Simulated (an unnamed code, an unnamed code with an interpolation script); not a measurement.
# G0W0 band structure of Zr3N4 (I-43d), part 2 of 2

Wanted: quasiparticle gap and band widths of Zr3N4 (I-43d) over the whole zone.

unnamed code; LDA, Wannier functions and G0W0, plane waves, PAW. Known limits of the many-body steps: not at the basis limit; no spin-orbit coupling; coarse k mesh.

So far. Step 2 (LDA bands): The gap is direct, at Γ. The pressure of -5 GPa says that this functional would shrink the cell; it is kept. Step 3 (Wannier functions (N:2p Zr:4d) on 8×8×8): Near the gap the model misses directly solved bands by 0.0 meV r.m.s. and by 0 meV at most in the window tested. This tests the starting bands, not the corrections carried with them.

## Step 4: G0W0 at every point of the mesh: 4×4×4 mesh, 638 empty bands, screening to 150 eV, PAW set soft_1 files

Now the one-shot GW correction: screening in the RPA, then the self-energy of the levels asked for.

This step: G0W0 on LDA, plane waves, PAW; PAW set soft_1.

The input, input.yaml:

```yaml
crystal:
  lattice:
    - [-3.37, 3.37, 3.37]
    - [3.37, -3.37, 3.37]
    - [3.37, 3.37, -3.37]
  atoms:
    - { symbol: Zr, position: [0.25, 0.625, 0.375] }
    - { symbol: Zr, position: [0.375, 0.25, 0.625] }
    - { symbol: Zr, position: [0.75, 0.875, 0.125] }
    - { symbol: Zr, position: [0.125, 0.75, 0.875] }
    - { symbol: Zr, position: [0.625, 0.375, 0.25] }
    - { symbol: Zr, position: [0.875, 0.125, 0.75] }
    - { symbol: "N", position: [0.126, 0.126, 0.126] }
    - { symbol: "N", position: [0.874, 0.5, 0.0] }
    - { symbol: "N", position: [0.5, 0.0, 0.374] }
    - { symbol: "N", position: [0.0, 0.874, 0.5] }
    - { symbol: "N", position: [0.374, 0.5, 0.0] }
    - { symbol: "N", position: [0.626, 0.626, 0.626] }
    - { symbol: "N", position: [0.0, 0.374, 0.5] }
    - { symbol: "N", position: [0.5, 0.0, 0.874] }
kpoints:
  mp_grid: { grid: [4, 4, 4] }
hamiltonian:
  xc: lda
  pseudopotentials: { kind: paw, paw: { folder: soft_1 }, xc_functional: pbe }
scf:
  occupations: { method: fixed }
gw:
  n_empty_bands: 638
  ecut_chi: 150.0
  qp_bands: [v24, c8]
  screening: { model: contour_deformation }
```

Started as:

```console
$ dft run input.yaml --threads 3 --pin off --max-ram 92160MiB --backend cuda --events-out ev --progress --plain --runs-dir out --devices 1 --max-vram 13GiB
```

Numbers of over 12 decimals in the logs are rounded to 6 here.

The log of the run:

```text
GPUs: using 1 of 1 available (devices: 1).
[...]
GPU FFT provider: cuFFT
GPU libraries: cuBLAS 13.8.2, cuFFT 12.4.0, cuSOLVER 12.3.4
Crystal: 14 atoms, lattice volume = 153.091 Å³
Basis set: ecut = 420 eV, 3043 PW (Γ)
Bands: 70, of which v1, the nominal top of the filled ones, is band 56 counted from 1 (55 counted from 0)
Symmetry: 24 space group operations
[...]
k-points: 8 of 64 (time reversal used)
[...]
GPU buffer pool allocated for 64000 grid points (all kernels)
[...]
SCF iter   1: F=—  HF=-27481.945074 eV  |F-HF|=—  |Δ(HF+E_count)|=         —  Δρ=6.77e-2  dr2=8.28e0  ethr=3.10e-3  ⟨swp⟩=3.9  Hψ=1804  notcnv=0  defer=78
[...]
SCF iter   8: F=-27480.056887 eV  HF=-27480.056887 eV  |F-HF|=1.50e-9  |Δ(HF+E_count)|=   1.03e-7  Δρ=1.93e-6  dr2=2.81e-9  ethr=8.93e-11  ⟨swp⟩=10.8  Hψ=2044  notcnv=0
SCF 1 converged in 8 iterations: F = -27480.056887 eV  dr2 = 2.81e-9
[...]
G₀W₀ screening: q 1/8
[... further progress lines ...]
SCF converged after 8 iterations
Free energy (F): -27480.056887 eV
[...]
Internal energy: -27480.056887 eV  (E = F + TS)
E sigma→0 (E₀):  -27480.056887 eV
Fermi energy:    15.887459 eV
[...]
--- Band table (eV; the first three rows and the last of 8) ---
  k-point 0: bands = [... 52 lower, 14.6402, 15.8875, 15.8875, 15.8875, 16.5087, 16.5087, 17.3288, 17.3288, ... 10 higher]
  k-point 1: bands = [... 52 lower, 14.5983, 14.9963, 15.3609, 15.5841, 17.2407, 17.3505, 17.8695, 17.8815, ... 10 higher]
  k-point 2: bands = [... 52 lower, 14.3490, 14.3490, 14.9746, 14.9746, 18.1091, 18.1091, 18.1819, 18.1819, ... 10 higher]
  k-point 7: bands = [... 52 lower, 15.3273, 15.3273, 15.3273, 15.3273, 19.2555, 19.2555, 19.2555, 19.2555, ... 10 higher]
--- G₀W₀: contour deformation, 8 samples at zero and on the imaginary axis and 3 off it, 64 q-points, 638 empty bands' worth ---
  eigenvalues of the whole cell's RPA ε∞ on this k-mesh (on a slab, of 1 + 4πα/V) = 12.1457, 12.1457, 12.1457; static W/v taken at q = 0 is 0.082334
  bands read: the sum over 694 bands ends inside a degenerate multiplet in 1 slot, whose members it reads at an even weight; the widest, k=0: bands 694 to 696 (counted from 1) at 1/3 each
    ik  band        ε_KS         Σx   Σc(E_QP)       V_xc       Z   E_QP_lin       E_QP  E_QP is
     0    33     10.1270   -20.5391     4.5261   -15.9236  0.6970    10.0375    10.0376  root
     0    34     10.1270   -20.5391     4.5261   -15.9236  0.6970    10.0375    10.0376  root
     0    35     10.1418   -20.3799     4.3467   -15.9520  0.7011    10.0604    10.0607  root
     0    36     10.1418   -20.3799     4.3467   -15.9520  0.7011    10.0604    10.0607  root
     0    37     10.1418   -20.3799     4.3467   -15.9520  0.7011    10.0604    10.0607  root
     0    38     11.0971   -20.6086     4.0671   -16.5198  0.6951    11.0753    11.0753  root
     0    39     11.0971   -20.6086     4.0671   -16.5198  0.6951    11.0753    11.0753  root
     0    40     11.4830   -21.3052     3.8340   -17.3235  0.7188    11.3348    11.3353  root
     0    41     12.4554   -20.6621     3.4143   -17.2063  0.7174    12.4138    12.4139  root
     0    42     12.4554   -20.6621     3.4143   -17.2063  0.7174    12.4138    12.4139  root
     0    43     12.4554   -20.6621     3.4143   -17.2063  0.7174    12.4138    12.4139  root
     0    44     13.3063   -20.1820     2.8041   -17.3353  0.7388    13.2637    13.2637  root
     0    45     13.3434   -20.6963     3.1776   -17.3854  0.7371    13.2096    13.2100  root
     0    46     13.3434   -20.6963     3.1776   -17.3854  0.7371    13.2096    13.2100  root
[...]
7    60     19.2555   -12.4355    -5.1197   -18.3041  0.7610    20.0147    20.0043  root
     7    61     19.2555   -12.4355    -5.1197   -18.3041  0.7610    20.0147    20.0043  root
     7    62     19.2555   -12.4355    -5.1197   -18.3041  0.7610    20.0147    20.0043  root
     7    63     19.6024   -12.2993    -5.6980   -18.8224  0.7594    20.4413    20.4275  root
     7    64     19.6024   -12.2993    -5.6980   -18.8224  0.7594    20.4413    20.4275  root
```

The job ended after 2.1 min (1 × NVIDIA H100 80GB HBM3 (shared by 6 runs) with 3 threads of AMD EPYC 7R13 (Zen 3), shared host; peak memory 2 GiB; 3.1 min of CPU time).

Numbers from this step:

```yaml
bands_summed: 694
rpa_eps_infinity_on_this_mesh_eigenvalues: 12.15, 12.15, 12.15
plane_waves_in_the_screening_matrix: 627
q_points_in_the_mesh: 64
g0w0_gap_on_the_mesh: 1.276 eV
k_of_the_valence_top: 0, 0, 0
k_of_the_conduction_bottom: 0, 0, 0
starting_gap_on_the_mesh: 0.6213 eV
z_at_the_valence_top: 0.7552
z_at_the_conduction_bottom: 0.7964
least_direct_g0w0_gap_on_the_computed_points: 1.276 eV
```

The gap on the mesh goes from 0.62 eV to 1.28 eV, a correction of +0.65 eV. Between the two edge states, bare exchange in place of the xc potential would open the gap by 7.59 eV, and correlation takes back 6.94 eV.

## Step 5: Interpolating the corrections

A script adds the corrections, carried to the Wannier functions and back, to the LDA levels, along the path and on a 13×13×13 mesh.

```
G0W0 gap over the zone     : 1.276 eV
valence top at             : Γ
conduction bottom at       : Γ
starting gap over the zone : 0.621 eV
least direct G0W0 gap      : 1.276 eV
G0W0 gap on the mesh       : 1.276 eV
valence width, start       : 6.179 eV
valence width, G0W0        : 6.276 eV
gap by a rigid shift       : 1.276 eV
```

Levels solved directly plus the interpolated quasiparticle correction. Limits: finite bands, cutoff and mesh; no spin-orbit coupling. The quasiparticle bands at the labelled points (eV, zero at the valence-band top of each set):

```tsv
point	band 53	band 54	band 55	band 56	band 57	band 58	band 59	band 60
Γ	-1.33	0.00	0.00	0.00	1.28	1.28	2.14	2.14
halfway	-1.25	-1.25	-0.52	-0.52	2.41	2.97	2.97	2.99
H	-0.60	-0.60	-0.60	-0.60	4.09	4.09	4.09	4.09
halfway	-1.10	-1.10	-0.82	-0.82	3.17	3.17	3.49	3.49
N	-1.60	-1.60	-0.94	-0.94	2.94	2.94	2.97	2.97
halfway	-1.36	-0.96	-0.55	-0.31	2.01	2.14	2.68	2.71
Γ	-1.33	0.00	0.00	0.00	1.28	1.28	2.14	2.14
halfway	-1.60	-1.29	-0.55	-0.55	2.30	2.30	2.86	2.86
P	-1.79	-1.79	-1.42	-1.42	3.05	3.05	3.55	3.55
halfway	-1.42	-1.42	-0.92	-0.92	3.07	3.17	3.17	3.36
H	-0.60	-0.60	-0.60	-0.60	4.09	4.09	4.09	4.09
jump to P	-1.79	-1.79	-1.42	-1.42	3.05	3.05	3.55	3.55
halfway	-1.63	-1.63	-1.09	-1.09	2.88	2.88	3.14	3.14
N	-1.60	-1.60	-0.94	-0.94	2.94	2.94	2.97	2.97
```

The same for LDA:

```tsv
point	band 53	band 54	band 55	band 56	band 57	band 58	band 59	band 60
Γ	-1.25	0.00	0.00	0.00	0.62	0.62	1.44	1.44
H	-0.56	-0.56	-0.56	-0.56	3.37	3.37	3.37	3.37
N	-1.54	-1.54	-0.91	-0.91	2.22	2.22	2.29	2.29
Γ	-1.25	0.00	0.00	0.00	0.62	0.62	1.44	1.44
P	-1.72	-1.72	-1.36	-1.36	2.29	2.29	2.83	2.83
H	-0.56	-0.56	-0.56	-0.56	3.37	3.37	3.37	3.37
P	-1.72	-1.72	-1.36	-1.36	2.29	2.29	2.83	2.83
N	-1.54	-1.54	-0.91	-0.91	2.22	2.22	2.29	2.29
```

Minima of the lowest conduction band, from levels solved directly at the displaced points, plus the interpolated correction; masses are left empty at degenerate points, on flat bands and where the interpolated correction rules the curvature; G0W0 masses are rough. Conduction valleys, by row:

```tsv
point	k (reciprocal lattice)	valleys in the zone	G0W0 level above the valence top (eV)	LDA level above the valence top (eV)	G0W0 principal masses (m_e)	LDA principal masses (m_e)
Γ	0.000 0.000 0.000	1	1.276	0.621	-	-
```

Second differences of levels solved directly at the displaced points, plus the interpolated correction, at the quasiparticle band edges; no spin-orbit coupling; left empty where the band is flat or the interpolated correction rules the curvature. Effective masses, by row:

```tsv
carrier	point	Cartesian direction	band	LDA mass (m_e)	G0W0 mass (m_e)
hole	Γ	100	56	1.616	1.793
hole	Γ	100	55	1.616	1.792
hole	Γ	100	54	0.277	0.255
hole	Γ	010	56	1.616	1.793
hole	Γ	010	55	1.616	1.792
hole	Γ	010	54	0.277	0.255
hole	Γ	001	56	1.616	1.793
hole	Γ	001	55	1.616	1.793
hole	Γ	001	54	0.277	0.255
hole	Γ	110	56	1.616	1.793
hole	Γ	110	55	0.777	0.789
hole	Γ	110	54	0.34	0.311
hole	Γ	111	56	0.94	0.97
hole	Γ	111	55	0.94	0.969
hole	Γ	111	54	0.368	0.335
electron	Γ	100	57	0.406	0.448
electron	Γ	100	58	0.33	0.315
electron	Γ	010	57	0.406	0.448
electron	Γ	010	58	0.33	0.315
electron	Γ	001	57	0.406	0.448
electron	Γ	001	58	0.33	0.316
electron	Γ	110	57	0.384	0.405
electron	Γ	110	58	0.346	0.341
electron	Γ	111	57	0.364	0.37
electron	Γ	111	58	0.364	0.37
```

Wannier model on a dense mesh, Gaussian width 0.15 eV. Limits: finite bands, cutoff and mesh; no spin-orbit coupling. Density of states against energy, zero at the valence-band top of each set; read off at these points; values in states/eV/cell:

```tsv
energy (eV)	G0W0	LDA
-6.750	0	0
-6.500	0.0170	0.00101
-6.250	0.994	0.376
-6.000	2.46	1.99
-5.750	3.99	3.12
-5.500	6.79	5.33
-5.250	9.93	8.74
-5.100	10.3	10.2
-5.000	9.37	10.4
-4.750	8.28	7.88
-4.500	11.4	9.87
-4.250	11.8	11.2
-4.100	13.6	11.8
-4.000	13.1	13.5
-3.900	11.1	13.9
-3.750	8.62	11.0
-3.500	5.45	7.11
-3.250	3.77	3.51
-3.000	10.6	7.64
-2.800	14.6	12.6
-2.750	14.3	13.4
-2.600	12.0	14.5
-2.500	10.7	12.8
-2.250	11.1	12.0
-2.000	10.5	10.1
-1.750	8.84	9.40
-1.500	7.01	7.77
-1.250	5.57	6.09
-1.000	6.79	6.84
-0.750	6.31	6.79
-0.500	2.87	3.47
-0.250	1.39	1.51
0.000	0.371	0.377
0.250	0.00826	0.00818
0.500	0	0.0132
0.750	0	0.188
1.000	3.9e-4	0.439
1.250	0.0600	0.775
1.500	0.289	1.53
1.750	0.546	3.00
2.000	0.878	5.79
2.250	1.78	10.6
2.500	3.32	7.73
2.750	6.49	5.18
3.000	10.8	7.61
3.250	6.86	8.28
3.500	4.74	6.61
3.750	6.86	6.82
4.000	8.15	9.89
```

Corrections by starting level (eV, on the run's own energy scale, so only their differences matter):

```tsv
start	correction
-6.04	−0.07
-5.23	−0.08
-4.79	−0.02
-4.30	−0.09
-3.98	−0.10
-3.59	−0.08
-2.81	−0.06
-2.54	−0.13
-2.18	−0.06
-1.72	−0.04
-1.25	−0.06
-0.56	−0.01
-0.30	+0.02
0.62	+0.68
1.94	+0.73
2.83	+0.75
3.36	+0.77
3.71	+0.85
```

## Step 6: LDA+SOC bands, for comparison

Spin-orbit coupling can split or shift the edges; a non-collinear run measures by how much.

This step: DFT, LDA with spin-orbit coupling, plane waves, PAW; PAW set soft_1.

input.yaml, as its differences from that of step 4:

```diff
@@ -22,11 +22,19 @@
   mp_grid: { grid: [4, 4, 4] }
+  band_path:
+    path:
+      - [[0.0, 0.0, 0.0], [0.5, -0.5, 0.5], [0.0, 0.0, 0.5], [0.0, 0.0, 0.0], [0.25, 0.25, 0.25], [0.5, -0.5, 0.5]]
+      - [[0.25, 0.25, 0.25], [0.0, 0.0, 0.5]]
+    npoints: 10
 hamiltonian:
   xc: lda
-  pseudopotentials: { kind: paw, paw: { folder: soft_1 }, xc_functional: pbe }
+  pseudopotentials: { kind: paw_fr, paw: { folder: soft_1 }, xc_functional: pbe }
 scf:
-  occupations: { method: fixed }
-gw:
-  n_empty_bands: 638
-  ecut_chi: 150.0
-  qp_bands: [v24, c8]
-  screening: { model: contour_deformation }
+  occupations: { method: fermi_dirac, width: 0.02 }
+  n_extra_bands: 16
+magnetization:
+  noncollinear: true
+  spin_orbit: true
+output:
+  eigenvalues: true
+  forces: true
+  stress: true
```

The log of the run:

```text
[...]
GPUs: using 1 of 1 available (devices: 1).
[...]
non-collinear run that drives no moment, with spin-orbit: no starting moment large enough to seed its density (crystal.atoms[].spin), no starting occupations that ask for one, no magnetisation constraint and no magnetic field, so the semilocal B_xc is pinned to zero
[...]
GPU FFT provider: cuFFT
GPU libraries: cuBLAS 13.8.2, cuFFT 12.4.0, cuSOLVER 12.3.4
Crystal: 14 atoms, lattice volume = 153.091 Å³
Basis set: ecut = 420 eV, 3043 PW (Γ)
Bands: 128, of which v1, the nominal top of the filled ones, is band 112 counted from 1 (111 counted from 0)
Symmetry: 24 space group operations + 24 with time reversal
[...]
k-points: 8 of 64 (time reversal used)
Projection manifold: j_resolved (fully-relativistic pseudo-atomic orbitals)
[...]
GPU buffer pool allocated for 64000 grid points (all kernels)
[...]
SCF iter   1: F=—  HF=-27486.902413 eV  |F-HF|=—  |Δ(HF+E_count)|=         —  Δρ=6.77e-2  dr2=8.31e0  dr2_m=0.00e0 (ungated)  ethr=3.10e-3  |M|=0.00e0 ∫|m|=0.00e0 μB  |m|>n=0.0e0 m-floor=0.0e0 τ_xc=0.0e0  β_m=0.30  ⟨swp⟩=4.9  Hψ=4667  notcnv=0
[...]
spin=Noncollinear: Resta preconditioning applied to the charge; magnetization (m_x, m_y, m_z) channels mix plain (no charge-response kernel on spin).
[...]
Internal energy: -27485.008119 eV  (E = F + TS)
E sigma→0 (E₀):  -27485.008119 eV
Entropy (-TS):   -0.000000 eV (-0.000 meV/atom)
Fermi energy:    16.210814 eV
[...]
--- Forces (eV/Å), atoms counted from 1 ---
  atom   1  Zr     0.00000000    -0.00000000     0.00000000
  atom   2  Zr     0.00000000    -0.00000000    -0.00000000
  atom   3  Zr     0.00000000    -0.00000000     0.00000000
  atom   4  Zr    -0.00000000     0.00000000    -0.00000000
  atom   5  Zr     0.00000000     0.00000000     0.00000000
  atom   6  Zr    -0.00000000     0.00000000     0.00000000
  atom   7  N      0.14256106     0.14256106     0.14256106
  atom   8  N      0.14256106    -0.14256106    -0.14256106
  atom   9  N     -0.14256106    -0.14256106     0.14256106
  atom  10  N     -0.14256106     0.14256106    -0.14256106
  atom  11  N      0.14256106    -0.14256106    -0.14256106
  atom  12  N      0.14256106     0.14256106     0.14256106
  atom  13  N     -0.14256106     0.14256106    -0.14256106
  atom  14  N     -0.14256106    -0.14256106     0.14256106
  max |Σ_I F_I| component: 1.11e-16 eV/Å
--- Stress (GPa, compression-positive) ---
       -5.344893      -0.000000       0.000000
        0.000000      -5.344893       0.000000
        0.000000       0.000000      -5.344893
  P = ⅓ Tr σ = -5.3449 GPa (-53.449 kbar)
--- Band table (eV; the first three rows and the last of 8) ---
  k-point 0: bands = [... 108 lower, 15.9133, 15.9133, 15.9133, 15.9133, 16.5082, 16.5082, 16.5082, 16.5082, ... 12 higher]
  k-point 1: bands = [... 108 lower, 15.3591, 15.3600, 15.5853, 15.5880, 17.2312, 17.2475, 17.3394, 17.3647, ... 12 higher]
  k-point 2: bands = [... 108 lower, 14.9697, 14.9697, 14.9809, 14.9809, 18.0860, 18.0860, 18.1275, 18.1275, ... 12 higher]
  k-point 7: bands = [... 108 lower, 15.3282, 15.3282, 15.3282, 15.3282, 19.2449, 19.2449, 19.2449, 19.2449, ... 12 higher]
[key lines of the parts left out:]
SCF converged after 8 iterations
Magnetization: |M| = 0.0000 μB,  M = (+0.0000, +0.0000, +0.0000) μB
Free energy (F): -27485.008119 eV
```

It took 18 s on 1 × NVIDIA H100 80GB HBM3 (shared by 6 runs) with 3 threads; peak memory 1.7 GiB.

This step gave:

| Quantity | Value |
| --- | --- |
| pressure | -5.345 GPa |
| filled bands | 112 |
| gap | 0.5949 eV |
| valence top at | Γ |
| conduction bottom at | Γ |
| least direct gap | 0.5949 eV |

The gap stands −0.03 eV against LDA.

The electronic bands at the labelled points (eV, zero at the top of the highest nominally filled band):

```tsv
point	band 109	band 110	band 111	band 112	band 113	band 114	band 115	band 116
Γ	0.00	0.00	0.00	0.00	0.59	0.59	0.59	0.59
halfway	-0.54	-0.54	-0.51	-0.51	1.74	1.74	2.20	2.20
H	-0.59	-0.59	-0.59	-0.59	3.33	3.33	3.33	3.33
halfway	-0.80	-0.80	-0.80	-0.80	2.44	2.44	2.45	2.45
N	-0.94	-0.94	-0.93	-0.93	2.17	2.17	2.21	2.21
halfway	-0.55	-0.55	-0.33	-0.33	1.32	1.33	1.43	1.45
Γ	0.00	0.00	0.00	0.00	0.59	0.59	0.59	0.59
halfway	-0.57	-0.57	-0.53	-0.53	1.57	1.60	1.62	1.62
P	-1.40	-1.40	-1.40	-1.36	2.25	2.27	2.27	2.27
halfway	-0.92	-0.91	-0.91	-0.88	2.33	2.33	2.43	2.44
H	-0.59	-0.59	-0.59	-0.59	3.33	3.33	3.33	3.33
jump to P	-1.40	-1.40	-1.40	-1.36	2.25	2.27	2.27	2.27
halfway	-1.09	-1.09	-1.06	-1.05	2.13	2.14	2.15	2.15
N	-0.94	-0.94	-0.93	-0.93	2.17	2.17	2.21	2.21
```

## Step 7: Results

| Property | Result |
| --- | --- |
| LDA gap | 0.62 eV |
| G0W0 gap over the zone | 1.28 eV, direct |
| least direct G0W0 gap, in the model | 1.28 eV |
| with the spin-orbit change | 1.25 eV |
| GW settings | 4×4×4 mesh, 638 empty bands, screening to 150 eV, PAW set soft_1 files |
| known limits | not at the basis limit; no spin-orbit coupling; coarse k mesh |

The Wannier model follows the LDA bands to under 1 meV r.m.s. near the gap. The G0W0 gap over the zone is 1.28 eV, direct, from Γ to Γ; on the mesh alone it is 1.28 eV, nearly the same. The valence width in the model goes from 6.18 eV to 6.28 eV. At the band edge the lightest electron mass is 0.33 m_e at the start and 0.32 m_e in G0W0; the G0W0 masses rest on corrections from the 4×4×4 mesh alone and are rough. LDA+SOC gives a gap of 0.59 eV on the same path, a spin-orbit change of −0.03 eV that would bring the G0W0 gap to 1.25 eV. Bands and cutoff are finite, so the gap is not at the basis limit. The miss can reach some tenths of an eV and take either sign; the mesh is an error of its own. Above the frozen window of the model the interpolated levels need not meet the computed ones, even at points of the mesh. The 4×4×4 mesh is coarse for this cell (its supercell is 23 Å along the shortest edge). The RPA ε∞ on it, from the LDA start, is 12.15; such meshes misread the long-range screening, most where the gap is narrow.

[Paths, hosts, dates, memory and timing lines, banners, echoed tables and standing remarks are left out of the program output.]

[Logs are printed without paths, hosts, clocks, repeated set-up lines and the standing remarks that a program may print on its own settings, such as how far it seeks lower states.]

[Runs of the session that timed out or met a known fault of the program may be left out.]

[Hosts, paths, dates, database ids (printed as entryN), source tags and the programs' standing remarks are cut or masked in the printed files.]
